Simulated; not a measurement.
# CrB2: parallel and opposed starts

Does CrB2 prefer parallel or opposed moments?

Calculated with an electronic-structure code; PBE; plane-wave spin-polarised DFT, collinear, PAW, self-consistent single point; PAW set soft_1.

## Step 1: Starting point

It takes space group P6/mmm (No. 191, hexagonal). Conventional cell: a = 2.970 Å, b = 2.970 Å, c = 3.070 Å, α = 90.00°, β = 90.00°, γ = 120.00°. Nearest to Cr lie 12 B at 2.30 Å. B has 3 B at 1.71 Å and 6 Cr at 2.30 Å nearest. Farther neighbours are not listed.

## Step 2: Start 1: ferro +

The density is converged from the given moments; the state reached depends on that start.

All moments start parallel, the simplest order.

input.yaml

```yaml
crystal:
  lattice:
    - [2.97, 0.0, 0.0]
    - [-1.485, 2.5720954492, 0.0]
    - [0.0, 0.0, 3.07]
  atoms:
    - { symbol: Cr, position: [0.0, 0.0, 0.0], spin: 2.5 }
    - { symbol: B, position: [0.3333333333, 0.6666666667, 0.5] }
    - { symbol: B, position: [0.6666666667, 0.3333333333, 0.5] }
magnetization:
  spin_polarized: true
kpoints:
  mp_grid: { grid: [12, 12, 12] }
hamiltonian:
  xc: pbe
  pseudopotentials: { kind: paw, paw: { folder: soft_1 } }
scf:
  occupations: { method: fermi_dirac, width: 0.05 }
  lower_state_search: "off"
checkpoint:
  write: ground.run
  compress: false
  write_wavefunctions: false
  write_every: 100000
```

Started as:

```bash
dft run input.yaml --threads 4 --pin off --max-ram 8192MiB --backend cpu --events-out ev --progress --plain --runs-dir out
```

Numbers of over 12 decimals in the logs are rounded to 6 here.

The program printed:

```text
Engine: dft, x86_64-unknown-linux-gnu
Pseudopotentials: kind: paw
Pseudopotential: Cr, paw, valence charge 14, recommended cutoff 420 eV (normal), soft_1/Cr.paw
Pseudopotential: B, paw, valence charge 3, recommended cutoff 420 eV (normal), soft_1/B.paw
Functional definition: PBE
  parameter kappa = 0.804
  parameter beta = 0.066725
  exchange = pbe_x(kappa = kappa, mu = beta*pi^2/3)
  correlation = pbe_c(beta = beta)
Crystal: 3 atoms, lattice volume = 23.452 Å³
Basis set: ecut = 420 eV, 443 PW (Γ)
Bands: 16, of which v1, the nominal top of the filled ones, is band 10 counted from 1 (9 counted from 0)
Symmetry: 24 space group operations
Space group: P6/mmm (ITA 191), of the structure as read, at distance tolerance 2.9e-5 Å
Magnetic group: BNS 191.233 (UNI 1463), of the structure as read, at distance tolerance 2.9e-5 Å
k-points: 133 of 1728
Non-local potential: Cr, projectors of the file, l = 0: 3, l = 1: 2, l = 2: 3, l = 3: 1
Non-local potential: B, projectors of the file, l = 0: 2, l = 1: 2, l = 2: 1
PAW form: soft (Blöchl's): semilocal exchange-correlation on the pseudo side does not see the compensation charge
PAW one-centre angular grid: Cr, 590 points (default); XC on 64 Gauss nodes
PAW one-centre angular grid: B, 110 points (default); XC on 64 Gauss nodes
Initial density: superposition of atomic densities (chi_scale 0.1, normalization cell)
Starting moments: Σ|m| = 2.5 μB on 1 of 3 sites
Initial wavefunctions: pseudopotential atomic-orbital guess
Functional: x = pbe(κ = 0.804, μ = 0.219515), c = pbe(β = 0.066725)
SCF iter   1: F=—  HF=-3696.352017 eV  |F-HF|=—  |Δ(HF+E_count)|=         —  Δρ=2.75e-1 (↑2.75e-1 ↓8.34e-2)  dr2=3.43e1  dr2_m=2.99e0  M=0.949 μB ∫|m|=1.015 μB  β_m=0.30  ethr=3.10e-3  ⟨swp⟩=4.1  Hψ=18336  notcnv=0
preconditioner: auto → none  [metal: Δε(μ)=0.003 eV  Ē_g=11.424 eV  σ=0.050 eV  W_gap=0.01  n_scr=8 (ndim 8)  ℏωp=26.6 eV  f_vac=0.000  D(μ)=1.59/eV (n_scr^D=20)  sad-step TF]
SCF iter   2: F=—  HF=-3691.201680 eV  |F-HF|=—  |Δ(HF+E_count)|=    5.15e0  Δρ=6.91e-2 (↑6.91e-2 ↓4.30e-2)  dr2=3.12e0  dr2_m=2.81e-1  M=1.552 μB ∫|m|=1.615 μB  β_m=0.30  ethr=3.10e-3  ⟨swp⟩=3.0  Hψ=11678  notcnv=0  defer=165
SCF iter   3: F=—  HF=-3690.599739 eV  |F-HF|=—  |Δ(HF+E_count)|=   6.02e-1  Δρ=3.39e-2 (↑1.84e-2 ↓3.39e-2)  dr2=1.68e-1  dr2_m=7.40e-2  M=1.596 μB ∫|m|=1.733 μB  β_m=1.00  ethr=3.10e-3  ⟨swp⟩=2.1  Hψ=7733  notcnv=0  defer=166
SCF iter   4: F=—  HF=-3690.566832 eV  |F-HF|=—  |Δ(HF+E_count)|=   3.29e-2  Δρ=9.72e-3 (↑9.72e-3 ↓4.89e-3)  dr2=2.46e-2  dr2_m=6.42e-3  M=1.528 μB ∫|m|=1.685 μB  β_m=0.30  ethr=8.39e-4  ⟨swp⟩=2.2  Hψ=9301  notcnv=0  defer=174
SCF iter   5: F=—  HF=-3690.579055 eV  |F-HF|=—  |Δ(HF+E_count)|=   1.22e-2  Δρ=7.50e-3 (↑3.36e-3 ↓7.50e-3)  dr2=1.62e-2  dr2_m=3.10e-3  M=1.521 μB ∫|m|=1.685 μB  β_m=0.30  ethr=1.23e-4  ⟨swp⟩=2.5  Hψ=7158  notcnv=0  defer=175
Mixer restart at iter 5: flushing history
spin-set hold released at iteration 5 (site moments contracting): the magnetisation degrees of freedom join the quasi-Newton model from the next iteration; the mixer history was flushed
SCF iter   6: F=—  HF=-3690.585483 eV  |F-HF|=—  |Δ(HF+E_count)|=   6.43e-3  Δρ=7.94e-3 (↑7.94e-3 ↓3.57e-3)  dr2=7.53e-3  dr2_m=6.60e-3  M=1.494 μB ∫|m|=1.643 μB  β_m=0.38  ethr=8.12e-5  ⟨swp⟩=2.6  Hψ=7445  notcnv=0  defer=177
SCF iter   7: F=—  HF=-3690.592003 eV  |F-HF|=—  |Δ(HF+E_count)|=   6.52e-3  Δρ=7.54e-3 (↑2.10e-3 ↓7.54e-3)  dr2=1.61e-2  dr2_m=3.11e-3  M=1.483 μB ∫|m|=1.635 μB  β_m=0.12  ethr=3.77e-5  ⟨swp⟩=2.4  Hψ=8517  notcnv=0  defer=178
SCF iter   8: F=—  HF=-3690.592752 eV  |F-HF|=—  |Δ(HF+E_count)|=   7.50e-4  Δρ=4.82e-3 (↑4.58e-3 ↓4.82e-3)  dr2=1.11e-4  dr2_m=4.69e-3  M=1.459 μB ∫|m|=1.600 μB  β_m=0.15  ethr=3.77e-5  ⟨swp⟩=2.4  Hψ=6938  notcnv=0  defer=178
SCF iter   9: F=—  HF=-3690.595879 eV  |F-HF|=—  |Δ(HF+E_count)|=   3.13e-3  Δρ=4.21e-3 (↑3.98e-3 ↓4.21e-3)  dr2=7.13e-5  dr2_m=3.58e-3  M=1.425 μB ∫|m|=1.557 μB  β_m=0.34  ethr=5.54e-7  ⟨swp⟩=2.0  Hψ=7196  notcnv=0  defer=177
SCF iter  10: F=—  HF=-3690.599948 eV  |F-HF|=—  |Δ(HF+E_count)|=   4.07e-3  Δρ=1.62e-3 (↑1.36e-3 ↓1.62e-3)  dr2=2.74e-5  dr2_m=4.73e-4  M=1.317 μB ∫|m|=1.418 μB  β_m=0.46  ethr=3.56e-7  ⟨swp⟩=2.5  Hψ=7998  notcnv=0  defer=177
SCF iter  11: F=—  HF=-3690.600518 eV  |F-HF|=—  |Δ(HF+E_count)|=   5.70e-4  Δρ=5.25e-4 (↑4.79e-4 ↓5.25e-4)  dr2=6.59e-6  dr2_m=5.14e-5  M=1.255 μB ∫|m|=1.342 μB  β_m=0.73  ethr=1.37e-7  ⟨swp⟩=2.3  Hψ=7250  notcnv=0  defer=178
SCF iter  12: F=—  HF=-3690.600617 eV  |F-HF|=—  |Δ(HF+E_count)|=   9.96e-5  Δρ=2.04e-4 (↑1.92e-4 ↓2.04e-4)  dr2=3.67e-6  dr2_m=7.07e-6  M=1.220 μB ∫|m|=1.299 μB  β_m=0.85  ethr=3.30e-8  ⟨swp⟩=2.5  Hψ=7248  notcnv=0  defer=179
SCF iter  13: F=—  HF=-3690.600627 eV  |F-HF|=—  |Δ(HF+E_count)|=   1.00e-5  Δρ=9.54e-5 (↑9.54e-5 ↓8.75e-5)  dr2=1.48e-6  dr2_m=1.08e-6  M=1.224 μB ∫|m|=1.305 μB  β_m=0.76  ethr=1.84e-8  ⟨swp⟩=2.0  Hψ=6819  notcnv=0  defer=179
SCF iter  14: F=—  HF=-3690.600627 eV  |F-HF|=—  |Δ(HF+E_count)|=   3.23e-7  Δρ=3.47e-5 (↑3.47e-5 ↓1.07e-5)  dr2=1.64e-7  dr2_m=9.88e-8  M=1.225 μB ∫|m|=1.307 μB  β_m=0.81  ethr=7.38e-9  ⟨swp⟩=2.1  Hψ=6420  notcnv=0  defer=179
SCF iter  15: F=-3690.600628 eV  HF=-3690.600628 eV  |F-HF|=2.01e-10  |Δ(HF+E_count)|=   1.26e-7  Δρ=3.21e-6 (↑2.34e-6 ↓3.21e-6)  dr2=5.66e-10  dr2_m=1.48e-9  M=1.226 μB ∫|m|=1.308 μB  ethr=5.00e-10  ⟨swp⟩=2.3  Hψ=8103  notcnv=0
SCF 1 converged in 15 iterations: F = -3690.600628 eV  dr2 = 5.66e-10
  greatest PAW one-centre occupation: 1.000 electrons in one spin orbital (limit 2), on the Cr atom at site 0 (counted from 0), in its partial waves of l = 0
SCF converged after 15 iterations
Magnetization: 1.2263 μB (10.6131 up, 9.3869 down)
Absolute magnetization: 1.3082 μB (∫|ρ↑−ρ↓|, with the PAW one-centre terms)
Spin contamination: 0.0163 ħ² per cell (⟨S²⟩ above its minimum at these occupations)
Per-site moments (μB) at R_I (Å): [(1.156733, 0.949335), (-0.011424, 0.707326), (-0.011424, 0.707326)]
Free energy (F): -3690.600628 eV
Harris-Foulkes:  -3690.600628 eV  (|F-HF|=2.01e-10)
Internal energy: -3690.583146 eV  (E = F + TS)
E sigma→0 (E₀):  -3690.591887 eV
Entropy (-TS):   -0.017481 eV (-5.827 meV/atom)
Fermi energy:    16.454218 eV
--- Per-component energies (eV) ---
  E_band       = -139.125293
  E_kinetic    = 405.512073
  E_local      = -1380.677781  (includes V_loc(G=0)·N_el)
  E_nonlocal   = 58.847288
  E_hartree    = 640.335098
  E_xc         = -182.952805
  E_vxc        = -226.655563  (∫ρ·V_xc dr)
  E_paw        = -1376.294248  (= ΣΔE_a)
  E_vpaw       = -276.823375  (= ΣTr[D̂ρ^β])
  E_aug_tail   = 0.000960  (compensation charges beyond the density's cutoff)
  E_ewald      = -1855.353730
  E_smearing   = -0.017481  (= −TS)
  E_closure    = 0.000000  (closes the sum)
  Σ components = -3690.600628   (vs F -3690.600628, Δ=0.00e0)
```

Elapsed: 2.5 s, on 4 threads of Intel Xeon Platinum 8488C (Sapphire Rapids), shared host; peak memory 0.39 GiB.

Site moment by atom:

```
atom  site moment (μB)
 Cr1              1.16
  B2             -0.01
  B3             -0.01
```

The run ends ferromagnetic, with moments up to 1.16 μB.

## Step 3: Start 2: antiferro q=(0,1/2,0) +−

Wavevectors q are in fractions of the reciprocal vectors of the first cell as typed.

Opposed moments come next; the k mesh has the same density, so that energies compare.

The cell is doubled to 6 atoms to hold this order.

input.yaml, the sections that differ from step 2:

```yaml
crystal:
  lattice:
    - [2.97, 0.0, 0.0]
    - [-2.97, 5.1441908984, 0.0]
    - [0.0, 0.0, 3.07]
  atoms:
    - { symbol: Cr, position: [0.0, 0.0, 0.0], spin: 2.5 }
    - { symbol: Cr, position: [0.0, 0.5, 0.0], spin: -2.5 }
    - { symbol: B, position: [0.3333333333, 0.3333333334, 0.5] }
    - { symbol: B, position: [0.3333333333, 0.8333333333, 0.5] }
    - { symbol: B, position: [0.6666666667, 0.1666666666, 0.5] }
    - { symbol: B, position: [0.6666666667, 0.6666666666, 0.5] }
kpoints:
  mp_grid: { grid: [12, 6, 12] }
# magnetization, hamiltonian, scf, checkpoint: as in step 2
```

The program printed:

```text
[...]
Crystal: 6 atoms, lattice volume = 46.904 Å³
Basis set: ecut = 420 eV, 895 PW (Γ)
Bands: 29, of which v1, the nominal top of the filled ones, is band 20 counted from 1 (19 counted from 0)
Symmetry: 8 space group operations
[...]
k-points: 175 of 864
[...]
Starting moments: Σ|m| = 5 μB on 2 of 6 sites
Starting magnetic order: antiferromagnet; a translation exchanges its spin sublattices: spin-degenerate at every k-point
[...]
WARN: the translation (0, 0.5, 0) carries every atom to within crystal.symmetry.tolerance of an atom of its element with the starting moment reversed, but both spin channels are solved: site 2 translated lies 7.07e-11 (fractional; 2.57e-10 Å) from site 3 (counted from 0 in this solve's list of atoms, which can differ from the deck's where the deck declares a space group, asks for a supercell or sets defects), and one [...]
SCF iter   1: F=—  HF=-7392.796402 eV  |F-HF|=—  |Δ(HF+E_count)|=         —  Δρ=2.00e-1 (↑2.00e-1 ↓2.00e-1)  dr2=6.84e1  dr2_m=5.52e0  M=-0.000 μB ∫|m|=2.209 μB  β_m=0.30  ethr=3.10e-3  ⟨swp⟩=5.9  Hψ=39617  notcnv=0  defer=55
[...]
spin=Collinear: Kerker preconditioning applied to the charge; magnetization (m = ρ↑ − ρ↓) channel mixes plain (no charge-response kernel on spin).
SCF iter   2: F=—  HF=-7382.505169 eV  |F-HF|=—  |Δ(HF+E_count)|=    1.03e1  Δρ=5.80e-2 (↑5.80e-2 ↓5.80e-2)  dr2=6.40e0  dr2_m=5.72e-1  M=-0.000 μB ∫|m|=3.369 μB  β_m=0.30  ethr=3.10e-3  ⟨swp⟩=3.9  Hψ=26771  notcnv=0  defer=558
[...]
SCF iter  16: F=-7381.289052 eV  HF=-7381.289052 eV  |F-HF|=7.73e-8  |Δ(HF+E_count)|=   5.38e-9  Δρ=6.35e-6 (↑6.35e-6 ↓5.36e-6)  dr2=7.95e-8  dr2_m=2.57e-9  M=-0.000 μB ∫|m|=2.887 μB  ethr=5.10e-11  ⟨swp⟩=1.0  Hψ=27163  notcnv=0
SCF 1 converged in 16 iterations: F = -7381.289052 eV  dr2 = 7.95e-8
[...]
SCF converged after 16 iterations
an eigenvalue changed by more than its tolerance at an iteration that met the thresholds in force, so the SCF went on 1 time: the last check found none over its tolerance
Magnetization: -0.0000 μB (20.0000 up, 20.0000 down)
Absolute magnetization: 2.8873 μB (∫|ρ↑−ρ↓|, with the PAW one-centre terms)
[...]
Per-site moments (μB) at R_I (Å): [(1.243438, 0.949335), (-1.243446, 0.949335), (0.00663748, 0.707326), (-0.00663991, 0.707326), (-0.00663991, 0.707326), (0.00663748, 0.707326)]
Free energy (F): -7381.289052 eV
[...]
Internal energy: -7381.262587 eV  (E = F + TS)
E sigma→0 (E₀):  -7381.275819 eV
Entropy (-TS):   -0.026464 eV (-4.411 meV/atom)
Fermi energy:    16.519876 eV
[...]
```

Elapsed: 8.5 s, on 4 threads; peak memory 0.64 GiB; 30 s of CPU time.

Site moment by atom:

```
atom  site moment (μB)
 Cr1              1.24
 Cr2             -1.24
  B3              0.01
  B4             -0.01
  B5             -0.01
  B6              0.01
```

The run ends antiferromagnetic, with moments up to 1.24 μB, 14.6 meV an atom below the first run in free energy.

## Step 4: Order 3, typed as antiferro q=(0,0,1/2) +−

A self-consistent run from these starting moments shows which magnetic state they lead to.

The cell is doubled to 6 atoms to hold this order.

This run holds the same structure in another cell (b 5.940 → 2.970 Å, c 3.070 → 6.140 Å).

input.yaml, the sections that differ from step 3:

```yaml
crystal:
  lattice:
    - [2.97, 0.0, 0.0]
    - [-1.485, 2.5720954492, 0.0]
    - [0.0, 0.0, 6.14]
  atoms:
    - { symbol: Cr, position: [0.0, 0.0, 0.0], spin: 2.5 }
    - { symbol: Cr, position: [0.0, 0.0, 0.5], spin: -2.5 }
    - { symbol: B, position: [0.3333333333, 0.6666666667, 0.25] }
    - { symbol: B, position: [0.3333333333, 0.6666666667, 0.75] }
    - { symbol: B, position: [0.6666666667, 0.3333333333, 0.25] }
    - { symbol: B, position: [0.6666666667, 0.3333333333, 0.75] }
kpoints:
  mp_grid: { grid: [12, 12, 6] }
# magnetization, hamiltonian, scf, checkpoint: as in step 3
```

The program printed:

```text
[...]
Crystal: 6 atoms, lattice volume = 46.904 Å³
Basis set: ecut = 420 eV, 909 PW (Γ)
Bands: 29, of which v1, the nominal top of the filled ones, is band 20 counted from 1 (19 counted from 0)
[... 1 set-up line left out ...]
[...]
k-points: 76 of 864
[...]
Starting moments: Σ|m| = 5 μB on 2 of 6 sites
[...]
Per-site moments (μB) at R_I (Å): [(1.359578, 0.949335), (-1.359520, 0.949335), (-3.649082839698976e-7, 0.707326), (-3.649082838893137e-7, 0.707326), (-3.6490828397653997e-7, 0.707326), (-3.6490828396216486e-7, 0.707326)]
Free energy (F): -7381.146446 eV
[...]
Internal energy: -7381.094827 eV  (E = F + TS)
E sigma→0 (E₀):  -7381.120637 eV
Entropy (-TS):   -0.051619 eV (-8.603 meV/atom)
Fermi energy:    16.452550 eV
[...]
[key lines of the parts left out:]
SCF converged after 21 iterations
Magnetization: 0.0001 μB (20.0000 up, 20.0000 down)
```

Wall time 3.5 s (4 threads); peak memory 0.49 GiB.

Site moment by atom:

```
atom  site moment (μB)
 Cr1              1.36
 Cr2             -1.36
  B3              0.00
  B4              0.00
  B5              0.00
  B6              0.00
```

The run ends antiferromagnetic, with moments up to 1.36 μB, 9.13 meV an atom above the first run in free energy.

## Step 5: Run 4 (antiferro q=(0,1/2,1/2) +−)

This order needs a doubled cell of 6 atoms.

This run holds the same structure in another cell (b 2.970 → 5.940 Å, c 6.140 → 4.272 Å, α 90.0 → 45.9°, β 90.0 → 110.3°).

input.yaml, the sections that differ from step 4:

```yaml
crystal:
  lattice:
    - [2.97, 0.0, 0.0]
    - [-2.97, 5.1441908984, 0.0]
    - [-1.485, 2.5720954492, 3.07]
  atoms:
    - { symbol: Cr, position: [0.0, 0.0, 0.0], spin: 2.5 }
    - { symbol: Cr, position: [0.0, 0.5, 0.0], spin: -2.5 }
    - { symbol: B, position: [0.3333333333, 0.0833333333, 0.5] }
    - { symbol: B, position: [0.3333333333, 0.5833333333, 0.5] }
    - { symbol: B, position: [0.6666666667, 0.9166666666, 0.5] }
    - { symbol: B, position: [0.6666666667, 0.4166666666, 0.5] }
kpoints:
  mp_grid: { grid: [12, 6, 12] }
# magnetization, hamiltonian, scf, checkpoint: as in step 4
```

The program printed:

```text
[...]
Crystal: 6 atoms, lattice volume = 46.904 Å³
Basis set: ecut = 420 eV, 907 PW (Γ)
Bands: 29, of which v1, the nominal top of the filled ones, is band 20 counted from 1 (19 counted from 0)
[... 1 set-up line left out ...]
[...]
k-points: 154 of 864
[...]
Starting moments: Σ|m| = 5 μB on 2 of 6 sites
[...]
Per-site moments (μB) at R_I (Å): [(1.366924, 0.949335), (-1.366924, 0.949335), (5.336901958354911e-17, 0.707326), (-3.0407571040040655e-17, 0.707326), (8.449440701848496e-17, 0.707326), (-8.985003752529618e-17, 0.707326)]
Free energy (F): -7381.186674 eV
[...]
Internal energy: -7381.158301 eV  (E = F + TS)
E sigma→0 (E₀):  -7381.172487 eV
Entropy (-TS):   -0.028373 eV (-4.729 meV/atom)
Fermi energy:    16.585910 eV
[...]
[key lines of the parts left out:]
SCF converged after 13 iterations
Magnetization: 0.0000 μB (20.0000 up, 20.0000 down)
```

Wall time 2.9 s (4 threads); peak memory 0.54 GiB.

The run ends antiferromagnetic, with moments up to 1.37 μB, 2.43 meV an atom above the first run in free energy.

## Step 6: Energies of the orders

Lowest of the starts tried; no proof of the ground state. Ranking, by row:

```
               typed order        final state  order kept  energy over the lowest (meV an atom)  energy (meV a magnetic atom)  largest moment (μB)  net moment (μB a cell)  atoms
  antiferro q=(0,1/2,0) +-  antiferromagnetic         yes                                     0                             0                1.243                       0      6
                   ferro +      ferromagnetic         yes                                 14.63                          43.9                1.157                   1.226      3
antiferro q=(0,1/2,1/2) +-  antiferromagnetic         yes                                 17.06                         51.19                1.367                       0      6
  antiferro q=(0,0,1/2) +-  antiferromagnetic         yes                                 23.77                          71.3                 1.36                       0      6
```

## Step 7: Check by the couplings

Couplings from a run on the lowest state (constrained moments), for some of the shells:

```
 pair  distance (Å)  mean J (meV)  range within the shell (meV)
Cr–Cr          2.97         0.780                           6.8
Cr–Cr          3.07          7.21                             0
Cr–Cr          4.27         -2.75                           2.5
Cr–Cr          5.14         -1.65                           1.7
Cr–Cr          5.94        -0.608                           2.0
Cr–Cr          5.99         0.959                          0.17
Cr–Cr          6.14         0.280                             0
Cr–Cr          6.69        0.0535                          0.19
```

With E = −Σ J e·e over ordered pairs, summed pair by pair out to 10.29 Å, the orders cost (meV a magnetic atom):

```
               typed order  self-consistent  from the couplings
  antiferro q=(0,1/2,0) +-              0.0                 0.0
                   ferro +             43.9                44.3
antiferro q=(0,1/2,1/2) +-             51.2                19.5
  antiferro q=(0,0,1/2) +-             71.3                39.5
```

## Step 8: Outcome

| Quantity | Value |
| --- | --- |
| lowest state found | antiferromagnetic (typed antiferro q=(0,1/2,0) +−) |
| largest site moment in that state | 1.24 μB |
| net moment a cell in that state | 0 μB |
| next state | ferromagnetic, 43.9 meV a magnetic atom higher |

Of the runs that finished, the antiferromagnetic state from the start «antiferro q=(0,1/2,0) +−» lies lowest, with moments up to 1.24 μB, 44 meV a magnetic atom below the next, a ferromagnetic state. A coupling run on the lowest state with moments reads a negative rotation (-16 meV a cell at q = (0.29, -0.29, 0.00) of its cell, a point of a coarse mesh), so another order, collinear or not, may lie lower; for orders in the ranking the self-consistent energies outweigh this reading. The couplings rank the orders otherwise than the self-consistent runs; why was not tested.

Caveats: Only free energies at a smearing of 0.05 eV are compared; with states at the Fermi level the differences shift at zero width. Only the starts of this study were tried, which is no proof of the ground state: further patterns and wavevectors are not in the ranking. The cell is a database entry; whether it is the phase that this substance takes at low temperature was not checked, so the results belong to this structure alone. The program's own search for lower states was off in the run that this rests on.

[Logs and program files are shortened in this print: banners, set-up blocks, solver, clock and traceback lines can be left out without a mark of their own.]

[Logs are printed without paths, hosts, clocks, repeated set-up lines and the standing remarks that a program may print on its own settings, such as how far it seeks lower states.]

[Hosts, paths, dates, database ids (printed as entryN), source tags and the programs' standing remarks are cut or masked in the printed files.]

[Where a cell is said to come from a database of computed structures, the database is the Materials Project.]
